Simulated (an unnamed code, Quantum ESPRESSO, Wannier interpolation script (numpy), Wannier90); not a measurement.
# GaFe3 in the unnamed code and in Quantum ESPRESSO with Wannier90, part 2 of 2

The same cell of GaFe3 goes through two programs. Which numbers are robust?

unnamed code, and Quantum ESPRESSO with Wannier90; PBE, plane waves, spinors with spin–orbit coupling; Wannier interpolation.

So far. Step 4 (Berry-phase sums): On the meshes from coarse to fine the spin Hall component z:xy at 300 K reads -419, -417 and -417 (hbar/e) S/cm. The last step changes it by under 1 %, so at the Fermi energy the sum has settled for this model. Step 5 (Self-consistent run, Quantum ESPRESSO): The run ends ferromagnetic, in the typed pattern.

### 9. Interpolation on dense meshes

The same sums are made on Wannier90's model.

A script takes Wannier90's subspace and gauge as they are, with no iterations of its own, and reads the exact spin matrices. Pairs of states closer than 0.02 eV are damped in the spin and orbital sums (the key broadening serves the optics alone). Meshes are rounded to multiples of the Wannier mesh, and the results are averaged over the point group, which imposes its zeros and equalities. The key l_leaves_out drops the listed p shells from the orbital operator. Vectors are given as (σ_yz, σ_zx, σ_xy). The axis is that of the majority spin, which the programs print as a positive magnetization (up less down electrons); the magnetic moment of electrons points against their spin, so papers that count along it give the other sign.

The input, berry.in:

```
seed = w
model = wannier90
reduce_mesh = true
fermi_energy = 17.68163
temperature = 300
threads = 8
electrons = 27
moments = -0.000 0.000 -0.079  0.000 0.000 2.481  0.000 -0.000 2.199  0.000 -0.000 2.199
meshes = 28 28 28  64 64 64  96 96 96
outer_window = 7.12 61.48
frozen_window = 7.12 20.68
l_leaves_out = 4 7 10  # p shells of the metals
broadening = 0.2
plane = -0.0 -0.5 -0.5  0 1 0  0 0 1
plane_points = 61
node_window = 0.2
node_mesh = 10
```

The run is started by

```
python berry.py berry.in
```

Wall time 4.2 min (8 threads of Arm Neoverse V1, shared host); peak memory 0.94 GiB; 27 min of CPU time.

Counting electrons on the dense mesh moves the Fermi energy by -35 meV from the typed one; the mesh and smearing of the self-consistent run and the miss of the model all enter. All sums of the script use the moved value.

The model follows the run's bands within 1.5 eV of the Fermi energy to 11 meV r.m.s. and 149 meV at worst, inside the 50 and 400 meV that were set as limits.

On the meshes from coarse to fine the Hall conductivity along the spin axis at 300 K reads -1130, -1116 and -1148 S/cm. The last step changes it by about 3 %, so at the Fermi energy the sum has settled for this model.

On the meshes from coarse to fine the spin Hall component z:xy at 300 K reads -422, -424 and -423 (hbar/e) S/cm. The last step changes it by under 1 %, so at the Fermi energy the sum has settled for this model.

### 10. Side by side

Potentials: norm-conserving in the unnamed code, norm-conserving in Quantum ESPRESSO (the same PseudoDojo files). Cutoffs 860 and 1047.6 eV, self-consistent meshes 5×5×5 and 6×6×6, smearing 0.05 and 0.05 eV.

```csv
quantity,unnamed code,Quantum ESPRESSO
Hall conductivity along the spin axis (S/cm),-1093,-1148
spin Hall conductivity ((hbar/e) S/cm),-417,-423
"miss along the path near the Fermi energy, r.m.s. (eV)",0.008556,0.0114
```

The runs together. Anomalous Hall conductivity against shift of the Fermi energy, zero at the neutral filling:

```
shift of the Fermi energy (eV)  unnamed (S/cm)  Quantum ESPRESSO (S/cm)
                         -1.50           -464                     -412
                         -1.40           -159                    -86.2
                         -1.30           -256                     -230
                         -1.20           -230                     -285
                         -1.10           -234                     -192
                         -1.00           -109                     -123
                         -0.90          -97.8                     -314
                         -0.80           -605                     -730
                         -0.65          -1429                    -1561
                         -0.55           -902                     -684
                         -0.45           -632                     -604
                         -0.35           -834                     -818
                         -0.25           -610                     -526
                         -0.15           -268                     -233
                         -0.05           -837                     -922
                          0.00          -1093                    -1148
                          0.05          -1041                    -1071
                          0.15           -551                     -557
                          0.25           -398                     -386
                          0.35           -409                     -386
                          0.45           -122                     -132
                          0.55          -62.5                    -53.2
                          0.65           -140                    -38.6
                          0.80          -38.9                    -42.8
                          0.90          -28.5                    -33.3
                          1.00          -49.7                    -56.9
                          1.10          -37.6                    -84.3
                          1.20           -0.9                     -7.6
                          1.30            290                      307
                          1.40            806                      655
                          1.50           1090                      934
```

### 11. By hand

The volume an atom is 12.09 Å³, and its cube root, d = 2.30 Å, serves as a length scale. One conductance quantum over that length gives (e²/h)/d = 3.874×10⁻⁵ S / 2.30×10⁻⁸ cm = 1684 S/cm. The computed -1148 S/cm is -0.68 of that. For a sample with a resistivity of 50 μΩ cm (σ = 2×10⁴ S/cm, a value assumed for the example) the Hall angle would be -1148/20000 = -5.7 %.

### 12. Summary of results

```
Hall conductivity along the spin axis, unnamed          : -1093 S/cm
Hall conductivity along the spin axis, Quantum ESPRESSO : -1148 S/cm
spin Hall conductivity, unnamed                         : -417 (hbar/e) S/cm
spin Hall conductivity, Quantum ESPRESSO                : -423 (hbar/e) S/cm
```

The Hall conductivities, -1093 and -1148, differ by 4.8 % of the larger. The spin Hall conductivities, -417 and -423, differ by 1.4 % of the larger. A shift of the Fermi energy by ±0.1 eV moves the largest component of the unnamed-code model between -1093 and -507 S/cm, so doping, disorder or another functional can change it much. Leaving out the off-diagonal position elements (the tight-binding limit) moves the Hall vector by 0.20 %. The Nernst value follows the slope of the Hall curve: the Mott formula on that slope gives 1.5 A/(m K) against 1.6 from the full integral. Over the scan the two curves (xy) lie furthest apart at a shift of -0.55 eV (-902 against -684), which is 14 % of the larger curve's peak. Both models are summed by one script on like meshes, so this tests the states and the Wannier functions, not the sum. The spin operators differ too: projected for the unnamed code, exact for Quantum ESPRESSO. postw90, at 0 K, on coarse meshes and at the typed Fermi energy (+35 meV from the one used above), gives a Hall vector of (9, 9, -1045) S/cm on 20×20×20 and a spin Hall component z:xy of -437 on 20×20×20; sums at 0 K on such meshes scatter, so these are rough checks. The self-consistent runs give net moments of 6.48 and 6.60 μB a cell. In the results only the spin Hall component with the spin along the moments is given; where spin–orbit splittings are small, it also hangs on the damping of close pairs (0.02 eV here). Only the intrinsic part is computed; wherever there are carriers, scattering adds side-jump and skew parts of either sign. The typed magnetic state was kept.

Computed beside measured (sizes) at 200 K:

| run | computed (A/(m K)) | measured | ratio |
| --- | --- | --- | --- |
| unnamed code | 1.42 | 5.2 | 0.27 |
| Quantum ESPRESSO | 0.81 | 5.2 | 0.16 |

**Verdict.** The last run gives 0.16 of the measured value, a clear miss. The computed Nernst values are in doubt, as told above, and sizes hide their signs. Measured values hold side-jump and skew-scattering parts, disorder and temperature, and differ between samples; the intrinsic part is sensitive to where the functional puts states near the Fermi energy.

[Logs and program files are shortened in this print: banners, set-up blocks, solver, clock and traceback lines can be left out without a mark of their own.]

[Logs are printed without paths, hosts, clocks, repeated set-up lines and the standing remarks that a program may print on its own settings, such as how far it seeks lower states.]

[Hosts, paths, dates, database ids (printed as entryN), source tags and the programs' standing remarks are cut or masked in the printed files.]

[Where a cell is said to come from a database of computed structures, the database is the Materials Project.]

[Lattice constants of own cells that a recipe calls measured were typed without a cited source.]

[This study's Quantum ESPRESSO runs used version 7.5.]
